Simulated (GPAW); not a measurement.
# Cost against accuracy in the optics of RuPbO3, part 2 of 2

Aim: to see which settings the spectrum of RuPbO3 depends on, and what each costs.

GPAW 26.7.0; DFT, RPBE, plane-wave PAW (GPAW data sets), scalar-relativistic, RPA, optical limit.

So far. Step 2 (Ground state): There are states at the Fermi level within the smearing, so the occupations stay smeared and the carriers get a Drude term. Step 5 (Carrier damping, 0.4 eV): The most distinct maxima of the Im ε (base run) lie at 2.70, 3.72, 4.75, 5.08 and 6.71 eV, the highest at 3.72 eV. 

### Step 7. Broadening, 0.3 eV (continued)

The Im ε has structure finer than the step of the table below, so its rows give means over 1 eV, whole bins alone (the curve runs from 0.305 to 21.8 eV). Peaks (eV: height): base run 2.2: 6.00, 2.7: 6.80, 3.7: 9.77, 4.7: 9.38, 5.1: 9.23, 6.7: 6.79, 14.0: 3.37; broadening, 0.3 eV 3.7: 7.12, 5.0: 7.70, 14.0: 2.34.

The runs together. The Im ε by photon energy; means over each step:

| photon energy (eV) | base run | broadening, 0.3 eV |
| --- | --- | --- |
| 1 | 6.91 | 8.45 |
| 2 | 3.98 | 4.08 |
| 3 | 5.36 | 5.32 |
| 4 | 6.62 | 6.33 |
| 5 | 8.31 | 7.36 |
| 6 | 6.52 | 6.30 |
| 7 | 5.42 | 5.26 |
| 8 | 4.09 | 3.97 |
| 9 | 2.63 | 2.60 |
| 10 | 1.32 | 1.52 |
| 11 | 0.955 | 1.11 |
| 12 | 1.04 | 1.18 |
| 13 | 1.85 | 1.79 |
| 14 | 2.33 | 2.10 |
| 15 | 1.32 | 1.39 |
| 16 | 1.11 | 1.14 |
| 17 | 1.03 | 1.07 |
| 18 | 1.07 | 1.07 |
| 19 | 0.955 | 1.02 |
| 20 | 1.33 | 1.28 |
| 21 | 1.53 | 1.46 |

### Step 8. Coarser mesh, 4×4×4

A change of the response mesh tests the sum over the zone.

This step: DFT, RPBE, plane-wave PAW (GPAW data sets), scalar-relativistic, bands at fixed density (GPAW 26.7.0).

nscf.py

```python
from ase.dft.bandgap import bandgap
from gpaw import GPAW, FermiDirac

calc = GPAW('gs.gpw').fixed_density(kpts={'size': (4, 4, 4), 'gamma': True}, nbands=53, convergence={'bands': 47},
                                    occupations=FermiDirac(0.05), txt='nscf.txt')
print('gap (eV)', bandgap(calc, output=None)[0])
print('direct gap (eV)', bandgap(calc, direct=True, output=None)[0])
print('top band over the Fermi level (eV)', min(calc.get_eigenvalues(kpt=k)[46] for k in range(len(calc.get_ibz_k_points()))) - calc.get_fermi_level())
calc.write('full.gpw', mode='all')
```

On the command line:

```sh
> OMP_NUM_THREADS=1 python nscf.py
```

Numbers of over 12 decimals in the logs are rounded to 6 here.

Log:

```text
Diagonalizing LCAO Hamiltonian
Converting LCAO to pw mode
convergence criteria:
- Maximum integral of absolute [eigenst]ate change: 4e-08 eV^2 / valence electron
maximum number of iterations: 150

SCF iterations
|iter     |      energy | eigst |  dens |
|iter:   1||             | +2.84 |       |
|iter:   2||             | +1.71 |       |
|iter:   3||             | +0.70 |       |
[...]
|iter:  11||             | -6.53 |       |
|iter:  12||             | -7.31 |       |
|iter:  13||             | -7.98c|       |
SCF steps: 13
  __  _  _
 | _ |_)|_||  |
 |__||  | ||/\| - 26.7.0

Versions:
  Python: 3.12.14
  ASE:    3.29.0
  Numpy:  2.5.5
  Scipy:  1.18.1
  Libxc:  7.0.0

Input parameters:
  mode=PW(ecut=450.000000),
  convergence={'bands': 47},
  gpts=array([20, 20, 20]),
  kpts=MonkhorstPack(size=(4, 4, 4), gamma=True),
  maxiter=150,
  nbands=53,
  occupations=Occupations(name='fermi-dirac', width=0.05, fixmagmom=False),
  parallel={},
  xc=XC(name='RPBE')

--- standard output ---
gap (eV) 0.0
direct gap (eV) 0.0
top band over the Fermi level (eV) 21.826779
```

It took 12 s on 1 thread of Arm Neoverse V2, shared host; peak memory 0.17 GiB.

### Step 9. Dielectric function on the coarser mesh, 4×4×4

The spectrum is a sum over the zone, so the mesh is the first thing to converge.

This step: DFT, RPBE, plane-wave PAW (GPAW data sets), scalar-relativistic, RPA, optical limit (GPAW 26.7.0).

df.py

```python
from gpaw.response.df import DielectricFunction

df = DielectricFunction('full.gpw', frequencies={'type': 'nonlinear', 'domega0': 0.03, 'omega2': 8},
                        ecut=80,
                        eta=0.1,
                        nbands=47,
                        rate=0.1,
                        txt='df.txt')
for direction in ['x']:
    df.get_dielectric_function(xc='RPA', direction=direction, filename=f'df_{direction}.csv')
```

On the command line:

```sh
> OMP_NUM_THREADS=1 python df.py
```

Log:

```text
Using integrator: PointIntegrator
NonLinearFrequencyDescriptor(from 0.000 to 100.485 eV, 541 points)
Nonperiodic BCs:  [False False False]
Using integrator: PointIntegrator
NonLinearFrequencyDescriptor(from 0.000 to 100.485 eV, 541 points)
Nonperiodic BCs:  [False False False]
Using integrator: PointIntegrator

Calculating chi0 body with:
    Ground state adapter containing:
    Number of spins: 1
    Number of kpoints: 64
    Number of irreducible kpoints: 10
    Number of completely occupied states: 22
    Number of partially occupied states: 27

[...]
Integral kind: spectral function wings

Calculating drude chi0 with:
    Number of frequency points:541
    Plasma frequency decay rate: 0.1 eV

    Ground state adapter containing:
    Number of spins: 1
    Number of kpoints: 64
    Number of irreducible kpoints: 10
    Number of completely occupied states: 22
    Number of partially occupied states: 27

Symmetries of q_c:
    Direct symmetries (Uq -> q): 48
    Indirect symmetries (TUq -> q): 0
In total 48 allowed symmetries.

10 groups of equivalent kpoints. 84.375% reduction.

Integral kind: intraband
Plasma frequency:
[[1.1+0.j 0. +0.j 0. +0.j]
 [0. +0.j 1.1+0.j 0. +0.j]
 [0. +0.j 0. +0.j 1.1+0.j]]
```

Wall time 5.7 s (1 thread); peak memory 0.49 GiB.

Read-outs, printed or worked out from the files:

| Item | Value |
| --- | --- |
| centre of weight of the strongest loss peak in the window | 10.89 eV |

The sum runs over mesh points 0.39 Å⁻¹ apart with no interpolation, so peaks are partly noise of the mesh, and the Drude plasma energy, a sum over the Fermi surface, isn't converged.

The Im ε has structure finer than the step of the table below, so its rows give means over 1 eV, whole bins alone (the curve runs from 0.305 to 21.8 eV). Peaks (eV: height): base run 2.2: 6.00, 2.7: 6.80, 3.7: 9.77, 4.7: 9.38, 5.1: 9.23, 6.7: 6.79, 14.0: 3.37; dielectric function on the coarser mesh, 4×4×4 1.8: 8.42, 2.7: 17.6, 3.9: 6.87, 4.7: 18.9, 5.7: 10.7, 14.0: 3.75.

The runs together. Table of Im ε by photon energy; means over each step:

| photon energy (eV) | base run | dielectric function on the coarser mesh, 4×4×4 |
| --- | --- | --- |
| 1 | 6.91 | 1.98 |
| 2 | 3.98 | 4.04 |
| 3 | 5.36 | 9.40 |
| 4 | 6.62 | 5.38 |
| 5 | 8.31 | 10.7 |
| 6 | 6.52 | 7.08 |
| 7 | 5.42 | 4.09 |
| 8 | 4.09 | 3.44 |
| 9 | 2.63 | 3.12 |
| 10 | 1.32 | 1.42 |
| 11 | 0.955 | 0.756 |
| 12 | 1.04 | 0.764 |
| 13 | 1.85 | 1.62 |
| 14 | 2.33 | 2.42 |
| 15 | 1.32 | 1.74 |
| 16 | 1.11 | 0.817 |
| 17 | 1.03 | 0.940 |
| 18 | 1.07 | 1.18 |
| 19 | 0.955 | 0.984 |
| 20 | 1.33 | 1.41 |
| 21 | 1.53 | 1.33 |

### Step 10. Results

In words: The carriers' damping of 0.1 eV is typed, not computed; it shapes the response at the lowest energies. The run has no spin polarisation; magnetic order or correlation, untested here, could change the spectrum. Spin-orbit coupling is left out although heavy atoms are present. The curves end at 22 eV, about where the summed bands run out. In this version of GPAW the matrix elements of the optical limit are incomplete, which can lower ε − 1 by up to a tenth where first-row anions or d states rule, and shift it by more in d metals. GPAW's carrier term has the form −ωp²/(ω + i·rate)², which damps like twice the rate and fails at low energy, so the curves leave the lowest energies out. In the base run the sum runs over mesh points 0.20 Å⁻¹ apart with no interpolation, so peaks are partly noise of the mesh, and the Drude plasma energy, a sum over the Fermi surface, isn't converged.

[Machine, clock and banner lines and Python warnings are left out of the logs.]

[Logs are printed without paths, hosts, clocks, repeated set-up lines and the standing remarks that a program may print on its own settings, such as how far it seeks lower states.]

[Hosts, paths, dates, database ids (printed as entryN), source tags and the programs' standing remarks are cut or masked in the printed files.]
